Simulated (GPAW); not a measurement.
# Cl (Cmce): changed settings of a GW run in GPAW

What do changed inputs do to GW on Cl (Cmce)?

Calculated with GPAW 26.7.0; PBE and many-body steps on it, plane waves.

## (1) Set-up

It takes space group Cmce (No. 64, orthorhombic). The conventional cell has a = 6.290 Å, b = 4.500 Å, c = 8.210 Å, α = 90.00°, β = 90.00°, γ = 90.00°. Nearest to Cl lie 1 Cl at 2.02 Å.

Structure file:

```xyz
4
Lattice="3.1450 -2.2500 0.0000 3.1450 2.2500 0.0000 0.0000 0.0000 8.2100" Properties=species:S:1:pos:R:3 pbc="T T T"
Cl    3.1450   -1.6650    0.8210
Cl    3.1450   -0.5850    4.9260
Cl    3.1450    1.6650    7.3890
Cl    3.1450    0.5850    3.2840
```

The cell and positions come from the Crystallography Open Database and are kept as given unless a step says otherwise.

## (2) Base

This step: GPAW 26.7.0; G0W0 on PBE, plane waves, PAW.

Now the one-shot GW correction: screening in the RPA, then the self-energy of the levels asked for.

The input, run.py:

```python
import json
import numpy as np
from gpaw.mpi import world
from gpaw.response.g0w0 import G0W0

gw = G0W0('full.gpw',
    filename='gw',
    kpts=[0, 12],
    bands=(12, 16),
    ecut=24,
    nbands=31,
    integrate_gamma='WS',
    ppa=True)
gw.calculate()
res = {mode: {k: v for k, v in r.items() if k != 'sigma_eskwn'}
       for mode, r in gw.all_results.items()}

if world.rank == 0:
    with open('result.json', 'w') as f:
        json.dump(res, f, default=lambda x: x.tolist())
```

Run with:

```bash
$ mpirun -n 4 gpaw python run.py
```

Numbers of over 12 decimals in the logs are rounded to 6 here.

The log of the run:

```text
Using integrator: PointIntegrator
FrequencyGridDescriptor(from 0.000+0.000j to 0.000+27.211j eV, 2 points)
Nonperiodic BCs:  [False False False]
Using integrator: PointIntegrator
FrequencyGridDescriptor(from 0.000+0.000j to 0.000+27.211j eV, 2 points)
Nonperiodic BCs:  [False False False]
  ___  _ _ _
 |   || | | |
 | | || | | |
 |__ ||_____|
 |___|

BZ k-points: Symmetries present (total): 4

  [... matrices ...]
32 k-points: 4 x 4 x 2 Monkhorst-Pack grid + [1/8,1/8,1/4]
14 k-points in the irreducible part of the Brillouin zone
       k-points in crystal coordinates                weights
   0:     0.00000000    0.00000000    0.00000000          1/32
   1:     0.00000000    0.00000000    0.50000000          1/32
   2:     0.25000000   -0.25000000    0.00000000          2/32
   3:     0.25000000   -0.25000000    0.50000000          2/32
   4:     0.25000000    0.00000000    0.00000000          4/32
   5:     0.25000000    0.00000000    0.50000000          4/32
   6:     0.25000000    0.25000000    0.00000000          2/32
   7:     0.25000000    0.25000000    0.50000000          2/32
   8:     0.50000000    0.00000000    0.00000000          2/32
   9:     0.50000000    0.00000000    0.50000000          2/32
          ...
  13:     0.50000000    0.50000000    0.50000000          1/32

Distributing spins, k-points and bands (1 x 2 x 4) over 4 processes
Number of blocks: 1

Quasi particle states:
k-points (IBZ indices): [0, 12]
Band range: (12, 16)
  [... matrices ...]
Computational parameters:
Plane wave cut-off: 24 eV
Number of bands: 31
Coulomb cutoff: None
Broadening: 0.1 eV

fxc modes: GW
Kernel: RPA
Using Godby-Needs plasmon-pole approximation:
  Fitting energy: i*E0, E0 = 1.000 Hartree
Summing all q:

Calculating screened Coulomb potential
No Coulomb truncation
FrequencyGridDescriptor(from 0.000+0.000j to 0.000+27.211j eV, 2 points)
Removing empty qpoint cache files...

Calculating chi0 body with:
    Ground state adapter containing:
    Number of spins: 1
    Number of kpoints: 32
    Number of irreducible kpoints: 14
    Number of completely occupied states: 14
    Number of partially occupied states: 14
    Occupied states memory: 3.5888671875 M / cpu

    Linear response parametrization:
    q_c: [0.0, 0.0, 0.0]
    Number of frequency points: 2
    Planewave cutoff: 24.0
    Number of bands: 31
    Number of planewaves: 33
    Broadening (eta): 1e-06
    comm.size: 4
    kncomm.size: 4
    blockcomm.size: 1

    Memory estimate of potentially large arrays:
        chi0_wGG: 0.033234 M / cpu
Integrating chi0 body.

Symmetries of q_c:
    Direct symmetries (Uq -> q): 4
    Indirect symmetries (TUq -> q): 0
In total 4 allowed symmetries.

  [... matrices ...]
14 groups of equivalent kpoints. 56.25% reduction.

Integral kind: response function
Integrating chi0 head and wings.

Symmetries of q_c:
    Direct symmetries (Uq -> q): 4
    Indirect symmetries (TUq -> q): 0
In total 4 allowed symmetries.

  [... matrices ...]
14 groups of equivalent kpoints. 56.25% reduction.

Integral kind: response function wings

Calculating chi0 body with:
    Ground state adapter containing:
    Number of spins: 1
    Number of kpoints: 32
    Number of irreducible kpoints: 14
    Number of completely occupied states: 14
    Number of partially occupied states: 14
    Occupied states memory: 3.5888671875 M / cpu

    Linear response parametrization:
[... the further q-points ...]

Results:
f:      Occupation numbers
eps:     KS-eigenvalues [eV]
vxc:     KS vxc [eV]
exx:     Exact exchange [eV]
sigma:   Self-energies [eV]
dsigma:  Self-energy derivatives
Z:       Renormalization factors
qp:      QP-energies [eV]

k-point 0 (0): (0.000, 0.000, 0.000)                GW
band       f     eps     vxc     exx   sigma  dsigma       Z      qp
                                                                   GW
  12   1.000  -0.359 -17.020 -21.485   3.258  -0.222   0.819  -1.347
  13   1.000  -0.269 -17.277 -21.700   3.283  -0.222   0.818  -1.202
  14   0.000   2.278 -16.854 -11.617  -2.046  -0.204   0.831   4.928
  15   0.000   2.843 -17.627 -11.930  -2.086  -0.208   0.828   5.833

k-point 1 (12): (0.500, 0.500, 0.000)                GW
band       f     eps     vxc     exx   sigma  dsigma       Z      qp
                                                                   GW
  12   1.000  -0.573 -16.760 -21.137   3.188  -0.225   0.817  -1.545
  13   1.000  -0.213 -17.243 -21.644   3.242  -0.221   0.819  -1.163
  14   0.000   2.355 -16.961 -11.598  -2.049  -0.206   0.829   5.103
  15   0.000   2.547 -17.080 -11.630  -2.018  -0.207   0.828   5.390
```

Elapsed: 11 s, on 4 MPI ranks of Arm Neoverse V1, shared host; peak memory 0.82 GiB.

Numbers from this step:

| Property | Result |
| --- | --- |
| G0W0 gap on the points computed | 6.091 eV |
| least direct G0W0 gap on the computed points | 6.130 eV |
| Z at the valence top | 0.8193 |
| Z at the conduction bottom | 0.8308 |
| starting gap on the mesh | 2.490 eV |
| k of the valence top | 0.5, 0.5, 0 |
| k of the conduction bottom | 0, 0, 0 |

The gap on the mesh goes from 2.49 eV to 6.09 eV, a correction of +3.60 eV.

## (3) Treatment of q = 0

run.py, as its differences from that of step 2:

```diff
@@ -9,5 +9,5 @@
     bands=(12, 16),
-    ecut=24,
-    nbands=31,
-    integrate_gamma='WS',
+    ecut=32,
+    nbands=47,
+    integrate_gamma='reciprocal',
     ppa=True)
```

Run with:

```bash
$ mpirun -n 4 gpaw python run.py
```

The log of the run:

```text
Using integrator: PointIntegrator
FrequencyGridDescriptor(from 0.000+0.000j to 0.000+27.211j eV, 2 points)
Nonperiodic BCs:  [False False False]
Using integrator: PointIntegrator
FrequencyGridDescriptor(from 0.000+0.000j to 0.000+27.211j eV, 2 points)
Nonperiodic BCs:  [False False False]
  ___  _ _ _
 |   || | | |
 | | || | | |
 |__ ||_____|
 |___|

BZ k-points: Symmetries present (total): 4

  [... matrices ...]
32 k-points: 4 x 4 x 2 Monkhorst-Pack grid + [1/8,1/8,1/4]
14 k-points in the irreducible part of the Brillouin zone
       k-points in crystal coordinates                weights
   0:     0.00000000    0.00000000    0.00000000          1/32
   1:     0.00000000    0.00000000    0.50000000          1/32
   2:     0.25000000   -0.25000000    0.00000000          2/32
[...]
9:     0.50000000    0.00000000    0.50000000          2/32
          ...
  13:     0.50000000    0.50000000    0.50000000          1/32

Distributing spins, k-points and bands (1 x 2 x 4) over 4 processes
Number of blocks: 1

Quasi particle states:
k-points (IBZ indices): [0, 12]
Band range: (12, 16)
  [... matrices ...]
Computational parameters:
Plane wave cut-off: 32 eV
Number of bands: 47
Coulomb cutoff: None
Broadening: 0.1 eV

fxc modes: GW
Kernel: RPA
Using Godby-Needs plasmon-pole approximation:
  Fitting energy: i*E0, E0 = 1.000 Hartree
Summing all q:

Calculating screened Coulomb potential
No Coulomb truncation
FrequencyGridDescriptor(from 0.000+0.000j to 0.000+27.211j eV, 2 points)
Removing empty qpoint cache files...

Calculating chi0 body with:
    Ground state adapter containing:
    Number of spins: 1
    Number of kpoints: 32
    Number of irreducible kpoints: 14
    Number of completely occupied states: 14
    Number of partially occupied states: 14
[...]
Number of frequency points: 2
    Planewave cutoff: 32.0
    Number of bands: 47
    Number of planewaves: 51
    Broadening (eta): 1e-06
    comm.size: 4
    kncomm.size: 4
    blockcomm.size: 1

    Memory estimate of potentially large arrays:
        chi0_wGG: 0.079376 M / cpu
Integrating chi0 body.

Symmetries of q_c:
    Direct symmetries (Uq -> q): 4
    Indirect symmetries (TUq -> q): 0
In total 4 allowed symmetries.

  [... matrices ...]
14 groups of equivalent kpoints. 56.25% reduction.

Integral kind: response function
Integrating chi0 head and wings.

Symmetries of q_c:
    Direct symmetries (Uq -> q): 4
    Indirect symmetries (TUq -> q): 0
In total 4 allowed symmetries.

  [... matrices ...]
14 groups of equivalent kpoints. 56.25% reduction.

Integral kind: response function wings

Calculating chi0 body with:
    Ground state adapter containing:
    Number of spins: 1
    Number of kpoints: 32
    Number of irreducible kpoints: 14
    Number of completely occupied states: 14
    Number of partially occupied states: 14
    Occupied states memory: 3.5888671875 M / cpu

    Linear response parametrization:
[... the further q-points ...]

Results:
f:      Occupation numbers
eps:     KS-eigenvalues [eV]
vxc:     KS vxc [eV]
exx:     Exact exchange [eV]
sigma:   Self-energies [eV]
dsigma:  Self-energy derivatives
Z:       Renormalization factors
qp:      QP-energies [eV]

k-point 0 (0): (0.000, 0.000, 0.000)                GW
band       f     eps     vxc     exx   sigma  dsigma       Z      qp
                                                                   GW
  12   1.000  -0.359 -17.020 -21.485   3.097  -0.225   0.817  -1.476
  13   1.000  -0.269 -17.277 -21.700   3.114  -0.225   0.816  -1.338
  14   0.000   2.278 -16.854 -11.617  -2.407  -0.210   0.826   4.616
[...]
k-point 1 (12): (0.500, 0.500, 0.000)                GW
band       f     eps     vxc     exx   sigma  dsigma       Z      qp
                                                                   GW
[...]
14   0.000   2.355 -16.961 -11.598  -2.418  -0.213   0.824   4.783
  15   0.000   2.547 -17.080 -11.630  -2.395  -0.217   0.822   5.056
```

Elapsed: 15 s, on 4 MPI ranks; peak memory 1.1 GiB; 60 s of CPU time.

Numbers from this step:

```yaml
g0w0_gap_on_the_points_computed: 5.906 eV
least_direct_g0w0_gap_on_the_computed_points: 5.954 eV
z_at_the_valence_top: 0.8180
z_at_the_conduction_bottom: 0.8264
starting_gap_on_the_mesh: 2.490 eV
k_of_the_valence_top: 0.5, 0.5, 0
k_of_the_conduction_bottom: 0, 0, 0
```

Against G0W0 in GPAW (4×4×2 mesh, 31 bands, screening to 24 eV, Godby-Needs plasmon pole), the gap moves by −0.185 eV.

## (4) No empty band in the sums

run.py, as its differences from that of step 3:

```diff
@@ -10,4 +10,4 @@
     ecut=32,
-    nbands=47,
-    integrate_gamma='reciprocal',
+    nbands=14,
+    integrate_gamma='WS',
     ppa=True)
```

Run with:

```bash
$ mpirun -n 4 gpaw python run.py
```

The log of the run:

```text
Using integrator: PointIntegrator
FrequencyGridDescriptor(from 0.000+0.000j to 0.000+27.211j eV, 2 points)
Nonperiodic BCs:  [False False False]
Using integrator: PointIntegrator
FrequencyGridDescriptor(from 0.000+0.000j to 0.000+27.211j eV, 2 points)
Nonperiodic BCs:  [False False False]
  ___  _ _ _
 |   || | | |
 | | || | | |
 |__ ||_____|
 |___|

BZ k-points: Symmetries present (total): 4

  [... matrices ...]
32 k-points: 4 x 4 x 2 Monkhorst-Pack grid + [1/8,1/8,1/4]
14 k-points in the irreducible part of the Brillouin zone
       k-points in crystal coordinates                weights
   0:     0.00000000    0.00000000    0.00000000          1/32
   1:     0.00000000    0.00000000    0.50000000          1/32
   2:     0.25000000   -0.25000000    0.00000000          2/32
[...]
9:     0.50000000    0.00000000    0.50000000          2/32
          ...
  13:     0.50000000    0.50000000    0.50000000          1/32

Distributing spins, k-points and bands (1 x 2 x 4) over 4 processes
Number of blocks: 1

Quasi particle states:
k-points (IBZ indices): [0, 12]
Band range: (12, 16)
  [... matrices ...]
Computational parameters:
Plane wave cut-off: 32 eV
Number of bands: 14
Coulomb cutoff: None
Broadening: 0.1 eV

fxc modes: GW
Kernel: RPA
Using Godby-Needs plasmon-pole approximation:
  Fitting energy: i*E0, E0 = 1.000 Hartree
Summing all q:

Calculating screened Coulomb potential
No Coulomb truncation
FrequencyGridDescriptor(from 0.000+0.000j to 0.000+27.211j eV, 2 points)
Removing empty qpoint cache files...

Calculating chi0 body with:
    Ground state adapter containing:
    Number of spins: 1
    Number of kpoints: 32
    Number of irreducible kpoints: 14
    Number of completely occupied states: 14
    Number of partially occupied states: 14
[...]
Number of frequency points: 2
    Planewave cutoff: 32.0
    Number of bands: 14
    Number of planewaves: 51
    Broadening (eta): 1e-06
    comm.size: 4
    kncomm.size: 4
    blockcomm.size: 1

    Memory estimate of potentially large arrays:
        chi0_wGG: 0.079376 M / cpu
Integrating chi0 body.

Symmetries of q_c:
    Direct symmetries (Uq -> q): 4
    Indirect symmetries (TUq -> q): 0
In total 4 allowed symmetries.

  [... matrices ...]
14 groups of equivalent kpoints. 56.25% reduction.

Integral kind: response function
Integrating chi0 head and wings.

Symmetries of q_c:
    Direct symmetries (Uq -> q): 4
    Indirect symmetries (TUq -> q): 0
In total 4 allowed symmetries.

  [... matrices ...]
14 groups of equivalent kpoints. 56.25% reduction.

Integral kind: response function wings

Calculating chi0 body with:
    Ground state adapter containing:
    Number of spins: 1
    Number of kpoints: 32
    Number of irreducible kpoints: 14
    Number of completely occupied states: 14
    Number of partially occupied states: 14
    Occupied states memory: 3.5888671875 M / cpu

    Linear response parametrization:
[... the further q-points ...]

Results:
f:      Occupation numbers
eps:     KS-eigenvalues [eV]
vxc:     KS vxc [eV]
exx:     Exact exchange [eV]
sigma:   Self-energies [eV]
dsigma:  Self-energy derivatives
Z:       Renormalization factors
qp:      QP-energies [eV]

k-point 0 (0): (0.000, 0.000, 0.000)                GW
band       f     eps     vxc     exx   sigma  dsigma       Z      qp
                                                                   GW
  12   1.000  -0.359 -17.020 -21.485     nan     nan     nan     nan
  13   1.000  -0.269 -17.277 -21.700     nan     nan     nan     nan
  14   0.000   2.278 -16.854 -11.617     nan     nan     nan     nan
[...]
k-point 1 (12): (0.500, 0.500, 0.000)                GW
band       f     eps     vxc     exx   sigma  dsigma       Z      qp
                                                                   GW
[...]
14   0.000   2.355 -16.961 -11.598     nan     nan     nan     nan
  15   0.000   2.547 -17.080 -11.630     nan     nan     nan     nan
```

Wall time 6.5 s (4 MPI ranks); peak memory 1.1 GiB.

The run ended normally, though the input holds a fault or crude settings.

The fault put into this input: no empty band in the sums.

## (5) Side by side

Times are wall times on 4 MPI ranks of Arm Neoverse V1, shared host, good to a factor of about two.

```
               run   mesh  bands  screening cutoff (eV)  DFT gap (eV)  gap on the mesh (eV)  direct (eV)  time
              base  4×4×2     31                     24         2.490                 6.091        6.130  11 s
treatment of q = 0  4×4×2     47                     32         2.490                 5.906        5.954  15 s
```

## (6) Results

```json
{"base": "6.091 eV", "treatment of q = 0": "5.906 eV", "known limits": "not at the basis limit; coarse k mesh"}
```

Treatment of q = 0: −0.185 eV against base (keys changed: ecut_chi, nbands and integrate_gamma; the shift is their joint effect). Bands and cutoff are finite, so the gap is not at the basis limit. The miss can reach some tenths of an eV and take either sign; the mesh is an error of its own. These stock PAW sets were not made for GW. In the G0W0 runs levels were corrected at 2 k points alone, so a gap called «on the mesh» is the least over those, and an edge elsewhere would be missed. The 4×4×2 mesh is coarse for this cell, which bears on the long-range parts of exchange and screening.

[Paths, hosts, dates, memory and timing lines, banners, echoed tables and standing remarks are left out of the program output.]

[Logs are printed without paths, hosts, clocks, repeated set-up lines and the standing remarks that a program may print on its own settings, such as how far it seeks lower states.]

[Runs of the session that timed out or met a known fault of the program may be left out.]

[Hosts, paths, dates, database ids (printed as entryN), source tags and the programs' standing remarks are cut or masked in the printed files.]
